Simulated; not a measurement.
# LaSi2Pt2 (P4/nmm): electron–phonon coupling and resistivity, part 2 of 4

Aim: how strongly do electrons couple to phonons in LaSi2Pt2 (P4/nmm), and what resistivity does that give?

DFT PBEsol, scalar-relativistic, plane waves, PAW; PAW set soft_1.

So far. Step 2 (Rough relaxation): The largest force is now 0.031 eV/Å and the largest stress component 0.13 GPa.

### 3. Relaxing cell and atoms

The structure is brought to rest under this functional.

Contents of input.yaml:

```yaml
crystal:
  lattice:
    - [4.2746209193, 0.0, 0.0]
    - [0.0, 4.2746209193, 0.0]
    - [0.0, 0.0, 9.7977007992]
  atoms:
    - { symbol: La, position: [0.0, 0.5, 0.2555950281] }
    - { symbol: La, position: [0.5, 0.0, 0.7444049719] }
    - { symbol: Si, position: [0.0, 0.0, 0.5] }
    - { symbol: Si, position: [0.5, 0.5, 0.5] }
    - { symbol: Si, position: [0.0, 0.5, 0.8707722881] }
    - { symbol: Si, position: [0.5, 0.0, 0.1292277119] }
    - { symbol: Pt, position: [0.0, 0.0, 0.0] }
    - { symbol: Pt, position: [0.5, 0.5, 0.0] }
    - { symbol: Pt, position: [0.0, 0.5, 0.6205743928] }
    - { symbol: Pt, position: [0.5, 0.0, 0.3794256072] }
kpoints:
  mp_grid: { grid: [6, 6, 4] }
hamiltonian:
  xc: pbesol
  pseudopotentials: { kind: paw, paw: { folder: soft_1 }, xc_functional: pbe }
scf:
  occupations: { method: gaussian, width: 0.1 }
output:
  forces: true
  stress: true
  eigenvalues: true
relax:
  adjacent_minimum: "off"
  f_tol: 0.005
  max_steps: 80
  cell: { stress_tol: 0.05 }
```

Started as:

```
$ dft run input.yaml --threads 8 --pin off --max-ram 20480MiB --backend cpu --events-out ev --progress --plain --runs-dir out
```

Numbers of over 12 decimals in the logs are rounded to 6 here.

The log of the run:

```text
[the first part of the log is left out]
  atom   6  Si    -0.00000000     0.00000000    -0.00138421
  atom   7  Pt     0.00000000     0.00000000    -0.00000000
  atom   8  Pt     0.00000000     0.00000000     0.00000000
  atom   9  Pt     0.00000000     0.00000000     0.00206181
  atom  10  Pt     0.00000000     0.00000000    -0.00206181
  max |Σ_I F_I| component: 1.67e-16 eV/Å
--- Stress (GPa, compression-positive) ---
       -0.021324       0.000000       0.000000
        0.000000      -0.021324       0.000000
[...]
cell:  # Å, volume = 178.9743 Å³
    - [4.272046, 0, 0.0]
    - [0, 4.272046, 0.0]
    - [0.0, 0.0, 9.806607]
  atoms:
    - { symbol: La, position: [0, 0.5, 0.254886] }
    - { symbol: La, position: [0.5, 0, 0.745114] }
    - { symbol: Si, position: [0, 0, 0.500000] }
    - { symbol: Si, position: [0.5, 0.5, 0.500000] }
    - { symbol: Si, position: [0, 0.5, 0.870278] }
    - { symbol: Si, position: [0.5, 0, 0.129722] }
    - { symbol: Pt, position: [0, 0, 0] }
    - { symbol: Pt, position: [0.5, 0.5, 0] }
    - { symbol: Pt, position: [0, 0.5, 0.620502] }
    - { symbol: Pt, position: [0.5, 0, 0.379498] }
[key lines of the parts left out:]
P = ⅓ Tr σ = -0.0117 GPa (-0.117 kbar)
```

The job ended after 17 s (8 threads of Arm Neoverse V1, shared host; peak memory 1 GiB).

Step by step:

```
step  energy less that of the first step (eV)  largest force component (eV/Å)  pressure (GPa)  volume (Å³)
   1                                   0.0000                          0.0504           -0.03       179.03
   2                                  -0.0001                          0.0614            0.05       178.93
   3                                  -0.0006                          0.0021           -0.01       178.97
   4                                  -0.0006                          0.0021           -0.01       178.97
```

The log counts 1 steps on a newly chosen plane-wave basis, not all of them marked here; energy and pressure can jump at such steps.

```
conventional cell, symmetrised  before  after  change
                         a (Å)   4.275  4.272  -0.1 %
                         b (Å)   4.275  4.272  -0.1 %
                         c (Å)   9.798  9.807  +0.1 %
              volume (Å³/atom)   17.90  17.90  -0.0 %
```

The relaxed structure:

```cif
data_structure
_symmetry_space_group_name_H-M 'P 1'
_symmetry_Int_Tables_number 1
_cell_length_a 4.2720
_cell_length_b 4.2720
_cell_length_c 9.8066
_cell_angle_alpha 90.000
_cell_angle_beta 90.000
_cell_angle_gamma 90.000
_cell_volume 178.97
loop_
_atom_site_label
_atom_site_type_symbol
_atom_site_fract_x
_atom_site_fract_y
_atom_site_fract_z
_atom_site_occupancy
La1 La 0.00000 0.50000 0.25489 1
La2 La 0.50000 0.00000 0.74511 1
Si3 Si 0.00000 0.00000 0.50000 1
Si4 Si 0.50000 0.50000 0.50000 1
Si5 Si 0.00000 0.50000 0.87028 1
Si6 Si 0.50000 0.00000 0.12972 1
Pt7 Pt 0.00000 0.00000 0.00000 1
Pt8 Pt 0.50000 0.50000 0.00000 1
Pt9 Pt 0.00000 0.50000 0.62050 1
Pt10 Pt 0.50000 0.00000 0.37950 1
```

This step gave:

```
pressure : -0.01173 GPa
```

The largest force is now 0.0021 eV/Å and the largest stress component 0.021 GPa.

### 4. Relaxing tightly for phonons

Residual forces and stress shift phonon frequencies, so the cell is relaxed again, with tight thresholds and the mesh and smearing of this input.

Contents of input.yaml:

```yaml
crystal:
  lattice:
    - [4.272046384, 0.0, 0.0]
    - [0.0, 4.272046384, 0.0]
    - [0.0, 0.0, 9.8066073852]
  atoms:
    - { symbol: La, position: [0.0, 0.5, 0.2548856166] }
    - { symbol: La, position: [0.5, 0.0, 0.7451143834] }
    - { symbol: Si, position: [0.0, 0.0, 0.5] }
    - { symbol: Si, position: [0.5, 0.5, 0.5] }
    - { symbol: Si, position: [0.0, 0.5, 0.8702779906] }
    - { symbol: Si, position: [0.5, 0.0, 0.1297220094] }
    - { symbol: Pt, position: [0.0, 0.0, 0.0] }
    - { symbol: Pt, position: [0.5, 0.5, 0.0] }
    - { symbol: Pt, position: [0.0, 0.5, 0.6205016546] }
    - { symbol: Pt, position: [0.5, 0.0, 0.3794983454] }
kpoints:
  mp_grid: { grid: [6, 6, 3] }
hamiltonian:
  xc: pbesol
  pseudopotentials: { kind: paw, paw: { folder: soft_1 }, xc_functional: pbe }
scf:
  occupations: { method: methfessel_paxton, width: 0.2 }
output:
  forces: true
  stress: true
  eigenvalues: true
relax:
  adjacent_minimum: "off"
  f_tol: 0.001
  max_steps: 60
  cell: { stress_tol: 0.01 }
```

The log of the run:

```text
[the first part of the log is left out]
  atom   6  Si     0.00000000     0.00000000     0.00033170
  atom   7  Pt    -0.00000000     0.00000000    -0.00000000
  atom   8  Pt     0.00000000     0.00000000     0.00000000
  atom   9  Pt     0.00000000     0.00000000     0.00034429
  atom  10  Pt    -0.00000000     0.00000000    -0.00034429
  max |Σ_I F_I| component: 1.73e-18 eV/Å
--- Stress (GPa, compression-positive) ---
        0.000914       0.000000       0.000000
        0.000000       0.000914      -0.000000
[...]
cell:  # Å, volume = 178.9945 Å³
    - [4.273638, 0, 0.0]
    - [0, 4.273638, 0.0]
    - [0.0, 0.0, 9.800410]
  atoms:
    - { symbol: La, position: [0, 0.5, 0.255185] }
    - { symbol: La, position: [0.5, 0, 0.744815] }
    - { symbol: Si, position: [0, 0, 0.500000] }
    - { symbol: Si, position: [0.5, 0.5, 0.500000] }
    - { symbol: Si, position: [0, 0.5, 0.870403] }
    - { symbol: Si, position: [0.5, 0, 0.129597] }
    - { symbol: Pt, position: [0, 0, 0] }
    - { symbol: Pt, position: [0.5, 0.5, 0] }
    - { symbol: Pt, position: [0, 0.5, 0.620587] }
    - { symbol: Pt, position: [0.5, 0, 0.379413] }
[key lines of the parts left out:]
P = ⅓ Tr σ = -0.0006 GPa (-0.006 kbar)
```

It took 16 s on 8 threads; peak memory 0.99 GiB.

Little changed from the start: no atom moved by 0.005 Å and no cell edge by 0.1 %.

This step gave:

```
pressure : -6.07e-4 GPa
```

The largest force is now 3.8e-4 eV/Å and the largest stress component 0.0036 GPa, small enough for phonons.

### 5. Phonons by linear response: q 2×2×1, k 4×4×2

Couplings are defined for a stable lattice alone, so phonons come first.

Contents of input.yaml:

```yaml
crystal:
  lattice:
    - [4.2736381354, 0.0, 0.0]
    - [0.0, 4.2736381354, 0.0]
    - [0.0, 0.0, 9.800409628]
  atoms:
    - { symbol: La, position: [0.0, 0.5, 0.2551848463] }
    - { symbol: La, position: [0.5, 0.0, 0.7448151537] }
    - { symbol: Si, position: [0.0, 0.0, 0.5] }
    - { symbol: Si, position: [0.5, 0.5, 0.5] }
    - { symbol: Si, position: [0.0, 0.5, 0.8704029904] }
    - { symbol: Si, position: [0.5, 0.0, 0.1295970096] }
    - { symbol: Pt, position: [0.0, 0.0, 0.0] }
    - { symbol: Pt, position: [0.5, 0.5, 0.0] }
    - { symbol: Pt, position: [0.0, 0.5, 0.6205868796] }
    - { symbol: Pt, position: [0.5, 0.0, 0.3794131204] }
kpoints:
  mp_grid: { grid: [4, 4, 2] }
hamiltonian:
  xc: pbesol
  pseudopotentials: { kind: paw, paw: { folder: soft_1 }, xc_functional: pbe }
scf:
  occupations: { method: methfessel_paxton, width: 0.2 }
output:
  eigenvalues: true
phonons:
  method: dfpt
  qmesh: [2, 2, 1]
  temperatures: { t_max: 1000, t_step: 50 }
  qpath:
    path:
      - [[0.0, 0.0, 0.0], [0.0, 0.5, 0.0], [0.5, 0.5, 0.0], [0.0, 0.0, 0.0], [0.0, 0.0, 0.5], [0.0, 0.5, 0.5], [0.5, 0.5, 0.5], [0.0, 0.0, 0.5]]
      - [[0.0, 0.5, 0.0], [0.0, 0.5, 0.5]]
      - [[0.5, 0.5, 0.0], [0.5, 0.5, 0.5]]
    npoints: 10
```

The log of the run:

```text
[...]
Crystal: 10 atoms, lattice volume = 178.995 Å³
Basis set: ecut = 420 eV, 3481 PW (Γ), exchange–correlation on 60×60×144 points (8 copies of the dense FFT grid, shifted against one another)
Bands: 66, of which v1, the nominal top of the filled ones, is band 55 counted from 1 (54 counted from 0)
Symmetry: 16 space group operations
k-points: 12 of 32
[...]
SCF iter   1: F=—  HF=-64390.400454 eV  |F-HF|=—  |Δ(HF+E_count)|=         —  Δρ=3.74e-1  dr2=6.13e2  ethr=3.10e-3  ⟨swp⟩=5.9  Hψ=6278  notcnv=0
automatic band count: the SCF goes on with 77 bands, as 66 were too few: the levels above may hold too much charge
[...]
SCF iter   2: F=—  HF=-64371.407898 eV  |F-HF|=—  |Δ(HF+E_count)|=    1.90e1  S|Δr|=    0.00e0  Δρ=1.94e-1  dr2=1.57e2  ethr=3.10e-3  ⟨swp⟩=3.2  Hψ=1987  notcnv=0  defer=33
[...]
SCF iter  18: F=-64362.126316 eV  HF=-64362.126316 eV  |F-HF|=7.28e-12  |Δ(HF+E_count)|=    0.00e0  S|Δr|=    0.00e0  Δρ=3.45e-8  dr2=4.89e-12  ethr=1.00e-12  ⟨swp⟩=13.4  Hψ=5723  notcnv=0
SCF 1 converged in 18 iterations: F = -64362.126316 eV  dr2 = 4.89e-12
[...]
phonons: the bands overlap, so this run is a metal and interpolates without the dipole-dipole term. If the crystal is really an insulator or semiconductor, its LO-TO splitting is missing
NSCF: frozen V_eff on 12 k-points
WARN: eigensolver did not converge (k=11): 1 band(s) unlocked after 20 sweeps at ethr=5.43e-12 eV (storage-precision floor; scheduled 1.00e-12 eV) (lowest unlocked band 76, counted from 0; max residual 2.64e-5 eV among the unlocked bands, 2.64e-5 eV over every band; other slots of this pass that fall short are told together in one closing line; warning suppressed until the next SCF loop or pass starts)
[...]
DFPT response loops at q = (0, 0, 0) (fractional): preconditioner auto → Kerker (q_TF=auto, 2.516 Å⁻¹) (partly filled bands, converged f_vac=0.000); β = 1.00, the filter's whole step (`scf.mixing.beta` (0.50) is not read by the response loops under this deck's `scf.mixing.preconditioner`; to damp them name `kerker` or `kerker_dos`, under which they read `scf.mixing.beta`, and type it under 1.00, their step now; both keys bind the ground state too); Anderson in place of MSR1; while a model of the screening serves, it and β = 1 on shorter waves in the place of filter and β
[...]
SCF converged after 18 iterations
Stability not checked: this state was not tested for a lower state beside it, because cold or Methfessel-Paxton smearing, or corrected tetrahedra, fill the levels in a way that the test cannot read (fill_not_monotonic; see scf.lower_state_search)
Free energy (F): -64362.126316 eV
[...]
Internal energy: -64362.129471 eV  (E = F + TS)
E sigma→0 (E₀):  -64362.127105 eV
Entropy (-TS):   0.003154 eV (0.315 meV/atom)
Fermi energy:    15.674095 eV
[...]
--- Band table (eV; the first three rows and the last of 12) ---
  k-point 0: bands = [... 51 lower, 14.9329, 14.9329, 16.0871, 16.4808, 16.7027, 17.3287, 17.3287, 17.6634, ... 18 higher]
  k-point 1: bands = [... 51 lower, 14.7833, 15.1995, 15.9667, 16.2173, 16.5583, 16.6709, 17.6214, 17.8066, ... 18 higher]
  k-point 2: bands = [... 51 lower, 14.7534, 15.0450, 15.9326, 16.4581, 16.4721, 16.9773, 17.5053, 17.7419, ... 18 higher]
  k-point 11: bands = [... 51 lower, 13.9286, 14.0256, 14.0256, 14.4556, 14.4556, 14.9879, 14.9879, 18.1238, ... 18 higher]
--- Phonons (Γ-DFPT): 10 representative perturbations + reference (Σ response iterations 51) ---
  ASR residual: 1.986e-5 → 0.000e0 eV/Å²; symmetrization residual: 1.264e-5 eV/Å²
  ASR residual per site (eV/Å²): 5.47e-6 5.47e-6 7.54e-6 7.54e-6 7.42e-6 7.42e-6 4.84e-6 4.84e-6 1.99e-5 1.99e-5
  Γ frequencies (cm⁻¹): 0.00 0.00 0.00 71.94 71.94 82.31 83.57 83.57 95.59 95.59 101.61 101.61 117.21 119.86 122.26 122.26 135.09 136.66 268.11 268.11 286.59 286.59 296.90 306.38 306.38 316.84 340.05 340.05 351.42 393.34
--- Phonons (arbitrary-q DFPT): 3 irreducible q on the 2×2×1 mesh ---
  q = [0.0000, 0.0000, 0.0000] (star 1, of the zone-centre solve; hermiticity 1.87e-6, symmetrization 1.42e-12): -0.00 -0.00 0.00 71.94 71.94 82.31 83.57 83.57 95.59 95.59 101.61 101.61 117.21 119.86 122.26 122.26 135.09 136.66 268.11 268.11 286.59 286.59 296.90 306.38 306.38 316.84 340.05 340.05 351.42 393.34
  q = [0.0000, -0.5000, 0.0000] (star 2, 15 solved perturbations in 270 linear systems a pass and spin channel, the states on 18 of 32 k-point pairs; hermiticity 1.90e-6, symmetrization 1.17e-13): 51.22 51.22 69.54 69.54 79.71 79.71 83.06 83.06 89.30 89.30 118.64 118.64 118.72 118.72 128.39 128.39 137.53 137.53 263.96 263.96 276.85 276.85 310.44 310.44 319.31 319.31 328.44 328.44 348.12 348.12
[...]
sum rule: each row above includes the acoustic sum rule's correction from the zone centre's row sums; it moved no ω² by more than (0.27 cm⁻¹)²
  mesh force constants: q→R imaginary residual 1.02e-17; ASR residual 1.986e-5 → 0.000e0 eV/Å²; symmetrization residual 3.553e-15 eV/Å²
  interpolated dispersion: 93 rows × 30 modes
  density of states and harmonic sums: on the 16×16×7 q-mesh, interpolated from the force constants of a 2×2×1 supercell (no non-analytic term)
  largest difference from the sums on the solved wave vectors: F 1.77e-1 eV, S 2.42e-4 and C_V 6.45e-5 eV/K
  zero-point energy: 0.338252 eV/cell   skipped modes (ω ≤ 0): 3   left out of the sums: 5.58e-5 of the cell's modes: C_V's classical limit lies that fraction below 3 k_B per atom; for a crystal, a wire or a layer, F and S can be off by more, and a phonons.interpolated_qmesh denser along its periods is the remedy for the sampling
```

Run time: 2.8 min. Hardware: 8 threads; peak memory 4.6 GiB.

This step gave:

* zero point energy: 0.3383 eV/cell
* share of imaginary modes in the plain interpolation between solved wavevectors: 0
* highest frequency, solved or plainly interpolated: 397.1 cm⁻¹
* Debye temperature (second moment): 391 K

Solved on the 2×2×1 mesh alone; all other wavevectors are interpolated, and an axis with one point has no dispersion of its own. Phonon branches along the path, in cm⁻¹:

```
    point  branch 1  branch 2  branch 3  branch 4  branch 27  branch 28  branch 29  branch 30
        Γ         0         0         0        72        340        340        351        393
  halfway        31        49        70        72        333        335        349        370
        X        51        51        70        70        328        328        348        348
  halfway        63        63        74        74        329        329        341        341
        M        73        73        74        74        319        319        339        339
  halfway        56        65        66        70        327        333        346        353
        Γ         0         0         0        72        340        340        351        393
  halfway        24        24        37        64        340        340        346        395
        Z        45        45        46        46        340        340        340        397
  halfway        47        53        58        59        333        334        340        375
        R        55        55        68        68        329        329        348        348
  halfway        64        64        74        74        329        329        340        340
        A        74        74        80        80        319        319        339        339
  halfway        59        60        64        65        325        329        341        358
        Z        45        45        46        46        340        340        340        397
jump to X        51        51        70        70        328        328        348        348
  halfway        53        53        69        69        328        328        348        348
        R        55        55        68        68        329        329        348        348
jump to M        73        73        74        74        319        319        339        339
  halfway        74        74        76        76        319        319        339        339
        A        74        74        80        80        319        319        339        339
```

Among the solved wavevectors the lowest mode, translations apart, is 51.2 cm⁻¹, so these are real on this k mesh.

[end of part 2 of 4]

[Logs are printed without paths, hosts, clocks, repeated set-up lines and the standing remarks that a program may print on its own settings, such as how far it seeks lower states.]

[Hosts, paths, dates, database ids (printed as entryN), source tags and the programs' standing remarks are cut or masked in the printed files.]
